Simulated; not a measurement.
# Sc_Zr in ZrO2 (P2_1/c): charge-transition levels and formation energies, part 2 of 2

Wanted: the transition levels of a substitutional impurity in ZrO2 (P2_1/c), from a cell of 96 host atoms with 1 Zr taken out and 1 Sc put in.

Place-levels on r2SCAN runs: charge-transition levels and formation energies with image-charge correction and potential alignment at the atomic sites; PAW set soft_1.

So far: Set-up; The runs of each charge state; Placing the levels, r2SCAN.

## (3) Placing the levels, r2SCAN (continued)

Levels between the charges placed, in eV above the valence top:

|  | gap (eV) | (+1/0) | (0/−1) |
| --- | --- | --- | --- |
| r2SCAN | 4.16 | -0.04 | 0.05 |

Corrections by state:

```
charge  moment (μB)  image terms and alignment (eV)  band filling (eV)                                  ε used  over the lowest of its charge, as the program ranks them, band filling apart (eV)
    +1          2.0                          -0.093             -0.022  principal values (17.55, 22.75, 24.92)                                                                              0.000
     0          1.0                           0.000                  -                                       -                                                                              0.000
    −1          0.0                           0.165                  -  principal values (17.55, 22.75, 24.92)                                                                              0.000
    +1          0.0                          -0.092                  -  principal values (17.55, 22.75, 24.92)                                                                              0.097
```

The charged structures listed were also run neutral, and place-levels reads from each pair, by the potential or the spins, how wide the charge is by which they differ; that can be the carrier of either run.

```
charge  rms radius (Å)  spread where it is widest against the cell (Å)  wide from (Å)  reading
    +1             6.2                                            4.06           1.81     wide
    −1             6.7                                            4.23           1.81     wide
```

The neutral runs of these pairs need not share the spin of the lowest neutral state, and very wide values only mean spread over the cell.

From the program's caveats on the states, each cut to its opening words:

- charge +1 (2 μB): it parts from the run at its places by a charge that spreads by about 4.1 Å along one vector (1.8 Å or more is wide), by its potential at epsilon [[5.41, 0, [...]
- charge +1 (2 μB): a band-filling correction moves a carrier to the host's band edge, which changes its energy by -0.022 eV
- charge +1 (2 μB): the far atoms show a dipole or second moment of the defect's charge, for which the correction takes or leaves out 0.066 eV: further moments aren't read, and [...]
- charge +1 (2 μB), 0 (1 μB): flagged: stability check not made
- charge −1: it parts from the run at its places by a charge that spreads by about 4.2 Å along one vector (1.8 Å or more is wide), by its potential at epsilon [[5.41, 0, [...]
- charge +1: it parts from the run at its places by a charge that spreads by about 5 Å along one vector (1.8 Å or more is wide), by its potential at epsilon [[5.41, 0, [...]

The host's formation energy from the elements is -3.743 eV per atom; it sets how far the chemical potentials can move.

Limit set by the element alone; other compounds of these elements are not counted. Chemical potentials from the elements' reference states: O 0.00 eV, Zr -11.23 eV, Sc 0.00 eV. Formation energy by charge state (O-rich; gap 4.16 eV):

```
charge  at valence top (eV)  at conduction bottom (eV)  correction included (eV)
    +1                -8.40                      -4.24                     -0.11
     0                -8.44                      -8.44                      0.00
    −1                -8.39                     -12.55                      0.16
```

| Fermi level (eV) | lowest formation energy (eV) |
| --- | --- |
| 0.00 | -8.44 |
| 0.38 | -8.77 |
| 0.76 | -9.15 |
| 1.13 | -9.52 |
| 1.51 | -9.90 |
| 1.89 | -10.28 |
| 2.27 | -10.66 |
| 2.65 | -11.04 |
| 3.03 | -11.42 |
| 3.40 | -11.79 |
| 3.78 | -12.17 |
| 4.16 | -12.55 |

Limit set by the element alone; other compounds of these elements are not counted. Chemical potentials from the elements' reference states: Zr 0.00 eV, O -5.61 eV, Sc 0.00 eV. Formation energies (Zr-rich), with the Fermi level at the valence top and at the conduction bottom (gap 4.16 eV):

| charge | at valence top (eV) | at conduction bottom (eV) | correction included (eV) |
| --- | --- | --- | --- |
| +1 | 2.83 | 6.99 | -0.11 |
| 0 | 2.79 | 2.79 | 0.00 |
| −1 | 2.84 | -1.32 | 0.16 |

```
Fermi level (eV)  lowest formation energy (eV)
            0.00                          2.79
            0.38                          2.46
            0.76                          2.08
            1.13                          1.70
            1.51                          1.33
            1.89                          0.95
            2.27                          0.57
            2.65                          0.19
            3.03                         -0.19
            3.40                         -0.57
            3.78                         -0.94
            4.16                         -1.32
```

## (4) Effect of the sampling

The relaxations' own energies give the levels at their sampling, for comparison.

Input file levels.relax_mesh.yaml:

```yaml
host:
  run: host.relax.run
states: [qm1.relax.run, q0_M1.relax.run, qp1.relax.run, qp1_M2.relax.run]
chemical_potentials:
  Zr:
    energy: -4195.051571
    dataset: "<sha256 of the dataset>"
  Sc:
    energy: -2140.560492
    dataset: <sha256 of the dataset>
```

On the command line:

```sh
> dft place-levels levels.relax_mesh.yaml -- --threads 8 --pin off --max-ram 15073MiB
```

What it wrote:

```text
[...]
(0/-1) 0.045 eV above the valence edge, 4.114 eV under the conduction edge
formation energy of charge +1: +2.833 eV with the Fermi level at the valence edge
formation energy of charge 0: +2.792 eV with the Fermi level at the valence edge
formation energy of charge -1: +2.837 eV with the Fermi level at the valence edge
  edges by r2scan, gap 4.159 eV; the host is sampled to repeats of 14.68 Å
[... the lines on each state left out ...]
```

Elapsed: 0.14 s, on 8 threads of Arm Neoverse V2, shared host.

Levels between neighbouring charges, in eV above the valence top:

```csv
,gap (eV),(+1/0),(0/−1)
"one point at (¼, ¼, ¼)",4.16,-0.04,0.04
a 2×2×2 shifted mesh,4.16,-0.04,0.05
```

Going from one point at (¼, ¼, ¼) to a 2×2×2 shifted mesh moves the levels that carry no band-filling term by up to 0.00 eV and formation energies against the elements by up to 0.00 eV; band-filling terms, which differ between samplings, are in these energies.

## (5) Summary of results

| Property | Result |
| --- | --- |
| gap of the host | 4.16 eV (r2SCAN) |
| level (plus 1/0) | 0.04 eV below the valence top (-0.06 eV above the valence top without the band-filling term) |
| level (0/minus 1) | 0.05 eV above the valence top |
| lowest of the charges placed, just above the valence top (0.02 eV) | 0 |
| lowest of the charges placed, just below the conduction bottom (0.02 eV) | −1 |
| lowest formation energy at mid-gap of the charges run, O-rich | -10.47 eV |
| lowest formation energy at mid-gap of the charges run, Zr-rich | 0.76 eV |

Of the charges placed (−1, 0 and +1), the lowest changes at 0.05 eV (0/−1) above the valence top, in a gap of 4.16 eV. (0/−1) lies nearer to a band edge than the share of the finite-size correction in it (0.16 eV), and that correction holds for a localised charge alone. (0/−1) lies 0.05 eV from a band edge, less than the doubt on such levels. Charges below −1 were not placed, so these runs say nothing of levels that involve them. States placed: +1 at 2 μB and 0 μB; 0 at 1 μB; −1 at 0 μB. Other spin states or structures, where not listed, weren't placed. The program finds carriers beyond a band edge of the host and adds a band-filling term at charge +1 (-0.02 eV); steps to such a charge show no bound level, and a defect level inside a band would be read the same way. Sc is taken at its element; compounds, which aren't counted here, bound the chemical potentials and would shift these formation energies. The lowest formation energy (O-rich) is negative across the gap, so the defect would form by itself: these chemical potentials lie beyond what competing compounds allow, or the host is unstable against it. Going from one point at (¼, ¼, ¼) to a 2×2×2 shifted mesh moves the levels that carry no band-filling term by up to 0.00 eV and formation energies against the elements by up to 0.00 eV; band-filling terms, which differ between samplings, are in these energies. Keep in mind: r2SCAN makes the gap too small and tends to spread out bound carriers; where a gas molecule sets a chemical potential or the host's formation energy, its binding is uncorrected.

[Logs are printed without paths, hosts, clocks, repeated set-up lines and the standing remarks that a program may print on its own settings, such as how far it seeks lower states.]

[Hosts, paths, dates, database ids (printed as entryN), source tags and the programs' standing remarks are cut or masked in the printed files.]

[Where a table of states has a column of steps, it counts the stored structures, which are thinned; the runs took as many ionic steps or more.]

[A defect's name tells the site on which it was built; relaxed atoms can leave that site.]

[For some hosts the program warned that the k-mesh of the response run may be too coarse for force constants and the static dielectric constant; such warnings are not shown here.]
